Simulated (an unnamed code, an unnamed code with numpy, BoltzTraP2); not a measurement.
# SnO: Seebeck coefficient, 600 K against p-type doping, fitted and tested on a withheld row

System: SnO, 2 Sn and 2 O in the cell, space group Pmn2_1. Cell as run: a = 3.318, b = 5.716, c = 3.875 Å, angles 90.0, 90.0, 90.0°, 4 atoms. From the study “SnO: band edges, effective masses and transport”.

Method: DFT PBEsol, scalar-relativistic, plane waves, PAW (unnamed code). Settings shared by all rows: cutoff 420 eV. Semilocal functionals usually give gaps that are too small, and light masses that are too light along with them. Spin–orbit coupling is left out, which can shift and split bands of the heavier elements.

Boltzmann transport in rigid bands with a constant relaxation time, without phonon drag. Mean of the diagonal.

Computed values, one withheld:

```csv
p-type doping (cm⁻³),"Seebeck coefficient, 600 K (μV/K)"
1.000e17,?
1.000e18,640.2
3.000e18,545.7
1.000e19,442.4
3.000e19,349.1
1.000e20,250.0
3.000e20,168.2
1.000e21,102.5
```

Q: Choose a law, fit it, and give the withheld Seebeck coefficient, 600 K (p-type doping = 1.000e17 cm⁻³).

**Law.** For a non-degenerate semiconductor the Seebeck coefficient moves by (k/e) ln 10 = 198 μV/K for each decade of carriers, a straight line in log10 n. Only rows with |S| over 200 μV/K (a picked bound, near the onset of degeneracy) and past any maximum of |S| are used. In symbols, S = c0 + c1 log10 n, with Seebeck coefficient, 600 K in μV/K.

**Fit.** Least squares on 5 rows: the means are 18.9908 for log10 n and 445.48 for the value; the sums about the means are Sxx = 2.50063 and Sxy = -488.588. So c1 = Sxy/Sxx = -195.386 and c0 = 445.48 − c1 × 18.9908 = 4156.01.

```csv
p-type doping (cm⁻³),log10 n,computed,fit,computed − fit
1.000e18,18,640.2,639.06,1.14
3.000e18,18.477,545.7,545.86,-0.16
1.000e19,19,442.4,443.68,-1.28
3.000e19,19.477,349.1,350.48,-1.38
1.000e20,20,250.0,248.29,1.71
```

The slope is -195 μV/K a decade, 98 % of the non-degenerate 198.

**Prediction.** At p-type doping = 1.000e17 cm⁻³, log10 n = 17, so the law predicts 834.45 μV/K. The computed value is 837.4 μV/K, 2.95 above the prediction (0.4 % of it). The row lies beyond the fitted rows, so this is an extrapolation. The miss is 2.4 times the rms residual of the fit, 1.25.

Measured cost of this study's runs, whether or not they are used above (unnamed code, PBEsol, SnO, 4 atoms, cutoff 420 eV), all on 2 threads of Intel Xeon Platinum 8488C (Sapphire Rapids), shared host:

| run | k-mesh | dense mesh | runs | wall time |
| --- | --- | --- | --- | --- |
| SCF | 6×4×4 | – | 1 | 1.8 s |
| cell relaxation | 8×6×6 | – | 1 | 85 s |
| cell relaxation | 8×6×8 | – | 2 | 13 to 67 s each |
| SCF | 8×6×8 | – | 1 | 6.1 s |
| SCF, dense-mesh levels and bands, from a saved state | 8×6×8 | 16×10×14 | 1 | 30 s |
| SCF and states at listed k-points, from a saved state | 8×6×8 | – | 3 | 8.5 to 18 s each |

[Launcher and loader lines and one remark on files are left out of these logs.]

[Logs are printed without paths, hosts, clocks, repeated set-up lines and the standing remarks that a program may print on its own settings, such as how far it seeks lower states.]

[Hosts, paths, dates, database ids (printed as entryN), source tags and the programs' standing remarks are cut or masked in the printed files.]
